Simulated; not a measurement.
## The substitutional impurity Mo_Si in Si3N4 (P6_3/m) at charge +1

How does the lattice of Si3N4 (P6_3/m) respond to Mo_Si at charge +1, and which states lie at the filling edge? The model is a cell of 126 host atoms with 1 Si taken out and 1 Mo put in.

Method: plane-wave PAW DFT, PBEsol; relaxation and single points of a defect supercell at fixed charge in a uniform background.

## (1) The structure

The cell holds 126 atoms: 53 Si, 72 N and 1 Mo. Cell: a = 13.206 Å, b = 13.206 Å, c = 8.731 Å, α = 90.0°, β = 90.0°, γ = 120.0°. It derives from Si3N4 (space group P6_3/m). Nearest the centre at fractional (0.353, 0.473, 0.583): Mo44 at 0.00 Å, N62 at 1.73 Å, N113 at 1.74 Å, N71 at 1.74 Å, N67 at 1.74 Å, Si86 at 2.91 Å, Si2 at 2.91 Å, Si56 at 3.00 Å. The cell carries charge +1.

Known beforehand: the electronic dielectric constant, (4.29, 4.29, 4.37), and the static one, (8.29, 8.29, 8.25), from a response run on this crystal (DFPT, PBEsol) at that run's own cell.

The cell's shortest repeat is 8.7 Å.

The total moment is held at 1 μB.

## (2) Relaxation, PBEsol

Each atom starts 0.05 Å or so off its site in a random direction: a symmetric start keeps its symmetry, and would miss off-centre moves and Jahn–Teller distortions. Forces are taken at one point at (¼, ¼, ¼). The cell holds 1 electron fewer than the neutral one, with a uniform background that keeps it neutral on the whole. The electron count is odd, so at least one spin is unpaired; this run locks the moment at 1 μB.

Contents of qp1_M1.relax/input.yaml:

```yaml
crystal:
  lattice:
    - [11.43668588, 6.60297367, 0.0]
    - [-11.43668588, 6.60297367, 0.0]
    - [0.0, 0.0, 8.73076733]
  atoms:
    - { symbol: Si, position: [0.01950046, 0.80655545, 0.25] }
    - { symbol: Si, position: [0.3528338, 0.47322211, 0.25] }
    - { symbol: Si, position: [0.68616713, 0.13988878, 0.25] }
    - { symbol: Si, position: [0.21294502, 0.01950046, 0.08333333] }
    - { symbol: Si, position: [0.54627835, 0.68616713, 0.08333333] }
    - { symbol: Si, position: [0.87961168, 0.3528338, 0.08333333] }
    - { symbol: Si, position: [0.13988878, 0.45372165, 0.08333333] }
    - { symbol: Si, position: [0.47322211, 0.12038832, 0.08333333] }
    - { symbol: Si, position: [0.80655545, 0.78705498, 0.08333333] }
    - { symbol: Si, position: [0.19344455, 0.21294502, 0.25] }
    - { symbol: Si, position: [0.52677789, 0.87961168, 0.25] }
    - { symbol: Si, position: [0.86011122, 0.54627835, 0.25] }
    - { symbol: Si, position: [0.12038832, 0.6471662, 0.25] }
    - { symbol: Si, position: [0.45372165, 0.31383287, 0.25] }
    - { symbol: Si, position: [0.78705498, 0.98049954, 0.25] }
    - { symbol: Si, position: [0.31383287, 0.86011122, 0.08333333] }
    - { symbol: Si, position: [0.6471662, 0.52677789, 0.08333333] }
    - { symbol: Si, position: [0.98049954, 0.19344455, 0.08333333] }
    - { symbol: "N", position: [0.0, 0.66666667, 0.25] }
    - { symbol: "N", position: [0.33333333, 0.33333333, 0.25] }
    - { symbol: "N", position: [0.66666667, 0.0, 0.25] }
    - { symbol: "N", position: [0.0, 0.33333333, 0.08333333] }
    - { symbol: "N", position: [0.33333333, 0.0, 0.08333333] }
    - { symbol: "N", position: [0.66666667, 0.66666667, 0.08333333] }
    - { symbol: "N", position: [0.21345843, 0.45653274, 0.25] }
    - { symbol: "N", position: [0.54679176, 0.12319941, 0.25] }
    - { symbol: "N", position: [0.8801251, 0.78986608, 0.25] }
    - { symbol: "N", position: [0.09025902, 0.8801251, 0.08333333] }
    - { symbol: "N", position: [0.42359235, 0.54679176, 0.08333333] }
    - { symbol: "N", position: [0.75692569, 0.21345843, 0.08333333] }
    - { symbol: "N", position: [0.12319941, 0.57640765, 0.08333333] }
    - { symbol: "N", position: [0.45653274, 0.24307431, 0.08333333] }
    - { symbol: "N", position: [0.78986608, 0.90974098, 0.08333333] }
    - { symbol: "N", position: [0.21013392, 0.09025902, 0.25] }
    - { symbol: "N", position: [0.54346726, 0.75692569, 0.25] }
    - { symbol: "N", position: [0.87680059, 0.42359235, 0.25] }
    - { symbol: "N", position: [0.1198749, 0.21013392, 0.08333333] }
    - { symbol: "N", position: [0.45320824, 0.87680059, 0.08333333] }
    - { symbol: "N", position: [0.78654157, 0.54346726, 0.08333333] }
    - { symbol: "N", position: [0.24307431, 0.78654157, 0.25] }
    - { symbol: "N", position: [0.57640765, 0.45320824, 0.25] }
    - { symbol: "N", position: [0.90974098, 0.1198749, 0.25] }
    - { symbol: Si, position: [0.01950046, 0.80655545, 0.58333333] }
    - { symbol: Mo, position: [0.3528338, 0.47322211, 0.58333333], spin: 1.0 }
    - { symbol: Si, position: [0.68616713, 0.13988878, 0.58333333] }
    - { symbol: Si, position: [0.21294502, 0.01950046, 0.41666667] }
    - { symbol: Si, position: [0.54627835, 0.68616713, 0.41666667] }
    - { symbol: Si, position: [0.87961168, 0.3528338, 0.41666667] }
    - { symbol: Si, position: [0.13988878, 0.45372165, 0.41666667] }
    - { symbol: Si, position: [0.47322211, 0.12038832, 0.41666667] }
    - { symbol: Si, position: [0.80655545, 0.78705498, 0.41666667] }
    - { symbol: Si, position: [0.19344455, 0.21294502, 0.58333333] }
    - { symbol: Si, position: [0.52677789, 0.87961168, 0.58333333] }
    - { symbol: Si, position: [0.86011122, 0.54627835, 0.58333333] }
    - { symbol: Si, position: [0.12038832, 0.6471662, 0.58333333] }
    - { symbol: Si, position: [0.45372165, 0.31383287, 0.58333333] }
    - { symbol: Si, position: [0.78705498, 0.98049954, 0.58333333] }
    - { symbol: Si, position: [0.31383287, 0.86011122, 0.41666667] }
    - { symbol: Si, position: [0.6471662, 0.52677789, 0.41666667] }
    - { symbol: Si, position: [0.98049954, 0.19344455, 0.41666667] }
    - { symbol: "N", position: [0.0, 0.66666667, 0.58333333] }
    - { symbol: "N", position: [0.33333333, 0.33333333, 0.58333333] }
    - { symbol: "N", position: [0.66666667, 0.0, 0.58333333] }
    - { symbol: "N", position: [0.0, 0.33333333, 0.41666667] }
    - { symbol: "N", position: [0.33333333, 0.0, 0.41666667] }
    - { symbol: "N", position: [0.66666667, 0.66666667, 0.41666667] }
    - { symbol: "N", position: [0.21345843, 0.45653274, 0.58333333] }
    - { symbol: "N", position: [0.54679176, 0.12319941, 0.58333333] }
    - { symbol: "N", position: [0.8801251, 0.78986608, 0.58333333] }
    - { symbol: "N", position: [0.09025902, 0.8801251, 0.41666667] }
    - { symbol: "N", position: [0.42359235, 0.54679176, 0.41666667] }
    - { symbol: "N", position: [0.75692569, 0.21345843, 0.41666667] }
    - { symbol: "N", position: [0.12319941, 0.57640765, 0.41666667] }
    - { symbol: "N", position: [0.45653274, 0.24307431, 0.41666667] }
    - { symbol: "N", position: [0.78986608, 0.90974098, 0.41666667] }
    - { symbol: "N", position: [0.21013392, 0.09025902, 0.58333333] }
    - { symbol: "N", position: [0.54346726, 0.75692569, 0.58333333] }
    - { symbol: "N", position: [0.87680059, 0.42359235, 0.58333333] }
    - { symbol: "N", position: [0.1198749, 0.21013392, 0.41666667] }
    - { symbol: "N", position: [0.45320824, 0.87680059, 0.41666667] }
    - { symbol: "N", position: [0.78654157, 0.54346726, 0.41666667] }
    - { symbol: "N", position: [0.24307431, 0.78654157, 0.58333333] }
    - { symbol: "N", position: [0.57640765, 0.45320824, 0.58333333] }
    - { symbol: "N", position: [0.90974098, 0.1198749, 0.58333333] }
    - { symbol: Si, position: [0.01950046, 0.80655545, 0.91666667] }
    - { symbol: Si, position: [0.3528338, 0.47322211, 0.91666667] }
    - { symbol: Si, position: [0.68616713, 0.13988878, 0.91666667] }
    - { symbol: Si, position: [0.21294502, 0.01950046, 0.75] }
    - { symbol: Si, position: [0.54627835, 0.68616713, 0.75] }
    - { symbol: Si, position: [0.87961168, 0.3528338, 0.75] }
    - { symbol: Si, position: [0.13988878, 0.45372165, 0.75] }
    - { symbol: Si, position: [0.47322211, 0.12038832, 0.75] }
    - { symbol: Si, position: [0.80655545, 0.78705498, 0.75] }
    - { symbol: Si, position: [0.19344455, 0.21294502, 0.91666667] }
    - { symbol: Si, position: [0.52677789, 0.87961168, 0.91666667] }
    - { symbol: Si, position: [0.86011122, 0.54627835, 0.91666667] }
    - { symbol: Si, position: [0.12038832, 0.6471662, 0.91666667] }
    - { symbol: Si, position: [0.45372165, 0.31383287, 0.91666667] }
    - { symbol: Si, position: [0.78705498, 0.98049954, 0.91666667] }
    - { symbol: Si, position: [0.31383287, 0.86011122, 0.75] }
    - { symbol: Si, position: [0.6471662, 0.52677789, 0.75] }
    - { symbol: Si, position: [0.98049954, 0.19344455, 0.75] }
    - { symbol: "N", position: [0.0, 0.66666667, 0.91666667] }
    - { symbol: "N", position: [0.33333333, 0.33333333, 0.91666667] }
    - { symbol: "N", position: [0.66666667, 0.0, 0.91666667] }
    - { symbol: "N", position: [0.0, 0.33333333, 0.75] }
    - { symbol: "N", position: [0.33333333, 0.0, 0.75] }
    - { symbol: "N", position: [0.66666667, 0.66666667, 0.75] }
    - { symbol: "N", position: [0.21345843, 0.45653274, 0.91666667] }
    - { symbol: "N", position: [0.54679176, 0.12319941, 0.91666667] }
    - { symbol: "N", position: [0.8801251, 0.78986608, 0.91666667] }
    - { symbol: "N", position: [0.09025902, 0.8801251, 0.75] }
    - { symbol: "N", position: [0.42359235, 0.54679176, 0.75] }
    - { symbol: "N", position: [0.75692569, 0.21345843, 0.75] }
    - { symbol: "N", position: [0.12319941, 0.57640765, 0.75] }
    - { symbol: "N", position: [0.45653274, 0.24307431, 0.75] }
    - { symbol: "N", position: [0.78986608, 0.90974098, 0.75] }
    - { symbol: "N", position: [0.21013392, 0.09025902, 0.91666667] }
    - { symbol: "N", position: [0.54346726, 0.75692569, 0.91666667] }
    - { symbol: "N", position: [0.87680059, 0.42359235, 0.91666667] }
    - { symbol: "N", position: [0.1198749, 0.21013392, 0.75] }
    - { symbol: "N", position: [0.45320824, 0.87680059, 0.75] }
    - { symbol: "N", position: [0.78654157, 0.54346726, 0.75] }
    - { symbol: "N", position: [0.24307431, 0.78654157, 0.91666667] }
    - { symbol: "N", position: [0.57640765, 0.45320824, 0.91666667] }
    - { symbol: "N", position: [0.90974098, 0.1198749, 0.91666667] }
  host:
    repeats: [1, 1, 3]
    atoms:
      - { symbol: Si, position: [0.01950046, 0.80655545, 0.75] }
      - { symbol: Si, position: [0.3528338, 0.47322211, 0.75] }
      # ... 40 more atoms of the perfect host
total_charge: 1
basis:
  ecutwfc: 420
  xc_grid: 2
hamiltonian:
  xc: pbesol
  pseudopotentials: { kind: paw, paw: { folder: soft_1 }, xc_functional: pbe }
kpoints:
  mp_grid: { grid: [1, 1, 1], shift: [0.25, 0.25, 0.25] }
magnetization:
  spin_polarized: true
  initial_magnetization: 1
  spin_locking: { lock_magnetization: hard }
scf:
  occupations: { method: fixed }
  max_iter: 80
output:
  forces: true
  charged_corrections:
    epsilon: [4.29, 4.29, 4.37]
    static_epsilon: [8.29, 8.29, 8.25]
    defect_position: [0.352834, 0.473222, 0.583333]
relax:
  f_tol: 0.02
  max_steps: 80
  random_displacement: { amplitude: 0.05, seed: 1935 }
checkpoint:
  write: "../qp1_M1.relax.run"
  compress: false
  write_wavefunctions: true
  write_every: 100000
```

On the command line:

```sh
> dft run input.yaml --threads 4 --pin off --max-ram 15073MiB --backend cpu --events-out ev --progress --plain --runs-dir out
```

Numbers of over 12 decimals in the logs are rounded to 6 here.

Output:

```text
[... repeated set-up lines and file paths are left out, and long positions are rounded to six places ...]
Engine: dft, x86_64-unknown-linux-gnu
Pseudopotentials: kind: paw
Pseudopotential: Si, paw, valence charge 4, recommended cutoff 420 eV (normal), soft_1/Si.paw
Pseudopotential: N, paw, valence charge 5, recommended cutoff 420 eV (normal), soft_1/N.paw
Pseudopotential: Mo, paw, valence charge 14, recommended cutoff 420 eV (normal), soft_1/Mo.paw
Functional definition: PBEsol
  exchange = pbesol_x
  correlation = pbesol_c
Crystal: 126 atoms, lattice volume = 1318.628 Å³
Basis set: ecut = 420 eV, 25805 PW (Γ), exchange–correlation on 180×180×120 points (8 copies of the dense FFT grid, shifted against one another)
Bands: 419, of which v1, the nominal top of the filled ones, is band 293 counted from 1 (292 counted from 0)
Symmetry: 1 space group operations
k-points: 1
Non-local potential: Si, projectors of the file, l = 0: 2, l = 1: 2, l = 2: 1
Non-local potential: N, projectors of the file, l = 0: 2, l = 1: 2, l = 2: 1
Non-local potential: Mo, projectors of the file, l = 0: 3, l = 1: 2, l = 2: 2, l = 3: 1
PAW form: soft (Blöchl's): semilocal exchange-correlation on the pseudo side does not see the compensation charge
PAW frozen core: Si, regenerated for the run's functional, and the local potential with it (the file was generated under x = pbe(κ = 0.804, μ = 0.219515), c = pbe(β = 0.066725))
PAW frozen core: N, regenerated for the run's functional, and the local potential with it (the file was generated under x = pbe(κ = 0.804, μ = 0.219515), c = pbe(β = 0.066725))
PAW frozen core: Mo, regenerated for the run's functional, and the local potential with it (the file was generated under x = pbe(κ = 0.804, μ = 0.219515), c = pbe(β = 0.066725))
PAW one-centre angular grid: Si, 110 points (default); XC on 64 Gauss nodes
PAW one-centre angular grid: N, 110 points (default); XC on 64 Gauss nodes
PAW one-centre angular grid: Mo, 590 points (default); XC on 64 Gauss nodes
Initial density: superposition of atomic densities (chi_scale 0.1, normalization cell, long waves kept (reshape's long-wave potential 0.09 eV rms))
Starting moments: Σ|m| = 1 μB on 1 of 126 sites
Initial wavefunctions: pseudopotential atomic-orbital guess
Functional: x = pbesol(κ = 0.804, μ = 0.123457), c = pbesol(β = 0.046)
SCF iter   1: F=—  HF=-65338.503367 eV  |F-HF|=—  |Δ(HF+E_count)|=         —  Δρ=7.59e-2 (↑7.59e-2 ↓7.56e-2)  dr2=3.17e2  dr2_m=2.19e-1  M=1.000 μB ∫|m|=1.056 μB  β_m=0.30  ethr=3.10e-3  ⟨swp⟩=6.0  Hψ=3317  notcnv=0  defer=246
preconditioner: auto → Resta (q_TF=auto, 2.383 Å⁻¹)  ε∞=3.6  [insulator: Δε(μ)=0.557 eV  Ē_g=15.290 eV  n_scr=282 (ndim 8)  ℏωp=24.6 eV  f_vac=0.011  ε∞_Penn≈3.6]
spin=Collinear: Resta preconditioning applied to the charge; magnetization (m = ρ↑ − ρ↓) channel mixes plain (no charge-response kernel on spin).
SCF iter   2: F=—  HF=-65261.847673 eV  |F-HF|=—  |Δ(HF+E_count)|=    7.67e1  Δρ=3.84e-2 (↑3.84e-2 ↓3.83e-2)  dr2=7.87e1  dr2_m=1.06e-1  M=1.000 μB ∫|m|=1.075 μB  β_m=0.44  ethr=3.10e-3  ⟨swp⟩=3.0  Hψ=1443  notcnv=0  defer=249
SCF iter   3: F=—  HF=-65239.602738 eV  |F-HF|=—  |Δ(HF+E_count)|=    2.22e1  Δρ=1.43e-2 (↑1.42e-2 ↓1.43e-2)  dr2=5.53e0  dr2_m=1.86e-2  M=1.000 μB ∫|m|=1.148 μB  β_m=0.67  ethr=3.10e-3  ⟨swp⟩=3.0  Hψ=1300  notcnv=0  defer=249
SCF iter   4: F=—  HF=-65238.750772 eV  |F-HF|=—  |Δ(HF+E_count)|=   8.52e-1  Δρ=3.28e-3 (↑3.26e-3 ↓3.28e-3)  dr2=6.93e-1  dr2_m=4.68e-4  M=1.000 μB ∫|m|=1.163 μB  β_m=0.59  ethr=9.46e-4  ⟨swp⟩=2.5  Hψ=1132  notcnv=0  defer=249
SCF iter   5: F=—  HF=-65238.665507 eV  |F-HF|=—  |Δ(HF+E_count)|=   8.53e-2  Δρ=9.39e-4 (↑9.27e-4 ↓9.39e-4)  dr2=6.15e-2  dr2_m=5.42e-5  M=1.000 μB ∫|m|=1.098 μB  β_m=0.79  ethr=1.18e-4  ⟨swp⟩=3.0  Hψ=1186  notcnv=0  defer=249
[...]
Stability checked in part: among states of this total moment the steps that led to this state did not find it unstable. No probe was made; neither looks for a lower state of another moment (fixed_total_moment; see scf.lower_state_search)
Magnetization: 1.0000 μB (293.0000 up, 292.0000 down)
Absolute magnetization: 1.1249 μB (∫|ρ↑−ρ↓|, with the PAW one-centre terms)
Spin contamination: 0.0035 ħ² per cell (⟨S²⟩ above its minimum at these occupations)
Per-site moments (μB) at R_I (Å): [(9.427381765581616e-6, 0.713408), (0.00428904, 0.705263), (3.228739747036417e-5, 0.712712), [... 123 left out ...]
Free energy (F): -65245.653740 eV
Harris-Foulkes:  -65245.653740 eV  (|F-HF|=1.19e-9)
Internal energy: -65245.653740 eV  (E = F + TS)
E sigma→0 (E₀):  -65245.653740 eV
Fermi energy:    9.289110 (↑ 9.289110, ↓ 8.044784) eV
--- Per-component energies (eV) ---
  E_band       = 303.607572
  E_kinetic    = 12321.392029
  E_local      = -19990.897266  (includes V_loc(G=0)·N_el)
  E_nonlocal   = 3801.199872
  E_hartree    = 7110.041540
  E_xc         = -7484.074485
  E_vxc        = -8290.913558  (∫ρ·V_xc dr)
  E_paw        = -38451.384953  (= ΣΔE_a)
  E_vpaw       = -1757.323700  (= ΣTr[D̂ρ^β])
  E_aug_tail   = 0.064633  (compensation charges beyond the density's cutoff)
  E_ewald      = -22555.900242
  E_core_change = 3.905132  (= ΣΔE_core)
  E_smearing   = -0.000000  (= −TS)
  E_closure    = 0.000000  (closes the sum)
  E_deformation_potential = 16.428515  (in the stress; not in F)
  Σ components = -65245.653740   (vs F -65245.653740, Δ=0.00e0)
--- Forces (eV/Å), atoms counted from 1 ---
  atom   1  Si     0.00089504     0.00153614    -0.00024042
  atom   2  Si     0.00132059    -0.00272665     0.00159532
  [... 41 atoms left out ...]
  atom  44  Mo     0.00801671    -0.00422136    -0.00010416
  [... 7 atoms left out ...]
  atom  52  Si    -0.00824545    -0.00513975     0.00034569
  [... 3 atoms left out ...]
  atom  56  Si    -0.00121128     0.00349903     0.00023170
  [... 5 atoms left out ...]
  atom  62  N     -0.00122124     0.00224524     0.00018466
  [... 4 atoms left out ...]
  atom  67  N     -0.00490012    -0.00428212    -0.00022015
  [... 3 atoms left out ...]
  atom  71  N      0.00037553     0.00616528    -0.00388386
  [... 14 atoms left out ...]
  atom  86  Si     0.00112755    -0.00222671    -0.00187225
  [... 2 atoms left out ...]
  atom  89  Si    -0.00012420    -0.00407832    -0.00142267
  [... 23 atoms left out ...]
  atom 113  N      0.00024170     0.00642436     0.00471050
  [... 13 atoms left out ...]
  max |Σ_I F_I| component: 4.88e-5 eV/Å
--- Charged-cell corrections in eV (Makov–Payne, q = +1.000 e, ε = [8.290, 8.290, 8.250]) ---
  F (periodic)     = -65245.653740  (uncorrected; the corrections below are reported, never added to it)
  E_corr1          = +0.218289  (monopole, q²α_M/2ε̄L, of the cell on which ε is isotropic)
  F Makov-Payne    = -65245.435451  (F + E_corr1; no measured alignment; for a localised charge, not one spread in a band: unchecked)
  no potential alignment in this run, which stands beside a crystal: run the host's input off dft write-host-input, and read the two finished runs by dft place-levels (neither reads a slab, a wire or a sheet, whose cell leaves a vacuum)
--- Band table (eV) ---
  k-point 0 ↑: bands = ["-53.2245", "-27.7015", "-27.4729", "-27.4196", [... 411 left out ...] "17.2722", "17.2948", "17.3183", "17.3347"]
  k-point 0 ↓: bands = ["-52.7405", "-27.3723", "-27.0427", "-26.6205", [... 411 left out ...] "17.2754", "17.2975", "17.3214", "17.3385"]
--- Relaxed structure (7 steps of the walk, 7 accepted, 0 SCFs on fresh bases) ---
  F+E_penalty+E_count = -65245.65374011 eV   max|allowed force component| = 8.245e-3 eV/Å
  atoms:
    - { symbol: Si, position: [0.019169, 0.805757, 0.249321] }
    - { symbol: Si, position: [0.350564, 0.471324, 0.242617] }
    [... 41 atoms left out ...]
    - { symbol: Mo, position: [0.366030, 0.478192, 0.583182] }
    [... 7 atoms left out ...]
    - { symbol: Si, position: [0.187755, 0.205011, 0.583238] }
    [... 3 atoms left out ...]
    - { symbol: Si, position: [0.456924, 0.309690, 0.583218] }
    [... 5 atoms left out ...]
    - { symbol: N, position: [0.331679, 0.321173, 0.583253] }
    [... 4 atoms left out ...]
    - { symbol: N, position: [0.211370, 0.459368, 0.583247] }
    [... 3 atoms left out ...]
    - { symbol: N, position: [0.431109, 0.553239, 0.397903] }
    [... 14 atoms left out ...]
    - { symbol: Si, position: [0.350541, 0.471317, 0.923803] }
    [... 2 atoms left out ...]
    - { symbol: Si, position: [0.553871, 0.694109, 0.753343] }
    [... 23 atoms left out ...]
    - { symbol: N, position: [0.431051, 0.553230, 0.768501] }
    [... 13 atoms left out ...]
[key lines of the parts left out:]
SCF converged after 6 iterations
```

The job ended after 8.6 min (4 threads of Intel Xeon Platinum 8259CL at 2.50GHz (Skylake/Cascade Lake), shared host; peak memory 5.7 GiB).

Relaxation path:

| step | energy less that of the first step (eV) | largest force component (eV/Å) |
| --- | --- | --- |
| 1 | 0.0000 | 7.4613 |
| 2 | -4.9300 | 2.1548 |
| 3 | -6.9225 | 0.3420 |
| 4 | -6.9474 | 0.3552 |
| 5 | -6.9518 | 0.1951 |
| 6 | -6.9552 | 0.0427 |
| 7 | -6.9555 | 0.0082 |

The atoms that moved most (Å, from the sites as typed, ahead of the random displacement):

| atom | dx | dy | dz | length |
| --- | --- | --- | --- | --- |
| N71 | 0.013 | 0.093 | -0.163 | 0.188 |
| N113 | 0.012 | 0.093 | 0.163 | 0.187 |
| Mo44 | 0.095 | 0.121 | 0.000 | 0.154 |
| N62 | 0.121 | -0.090 | 0.000 | 0.151 |
| N83 | -0.133 | -0.026 | 0.000 | 0.135 |
| Si47 | -0.003 | 0.104 | -0.030 | 0.108 |
| Si89 | -0.003 | 0.103 | 0.030 | 0.108 |
| Si52 | 0.026 | -0.089 | 0.000 | 0.093 |

The largest force component ends at 0.0082 eV/Å, within the tolerance of 0.02 eV/Å. The energy fell by 6.96 eV, counted from the randomly displaced start.

Neighbours of Mo44 at the end:

| atom | distance (Å) |
| --- | --- |
| N71 | 1.867 |
| N113 | 1.867 |
| N62 | 1.888 |
| N67 | 1.930 |
| N83 | 2.825 |
| Si2 | 2.979 |
| Si86 | 2.979 |
| Si56 | 3.011 |
| Si89 | 3.069 |
| Si47 | 3.069 |

(Continued in part 2 of 2.)

[Logs are printed without paths, hosts, clocks, repeated set-up lines and the standing remarks that a program may print on its own settings, such as how far it seeks lower states.]

[Hosts, paths, dates, database ids (printed as entryN), source tags and the programs' standing remarks are cut or masked in the printed files.]

[A defect's name tells the site on which it was built; relaxed atoms can leave that site.]

[For some hosts the program warned that the k-mesh of the response run may be too coarse for force constants and the static dielectric constant; such warnings are not shown here.]
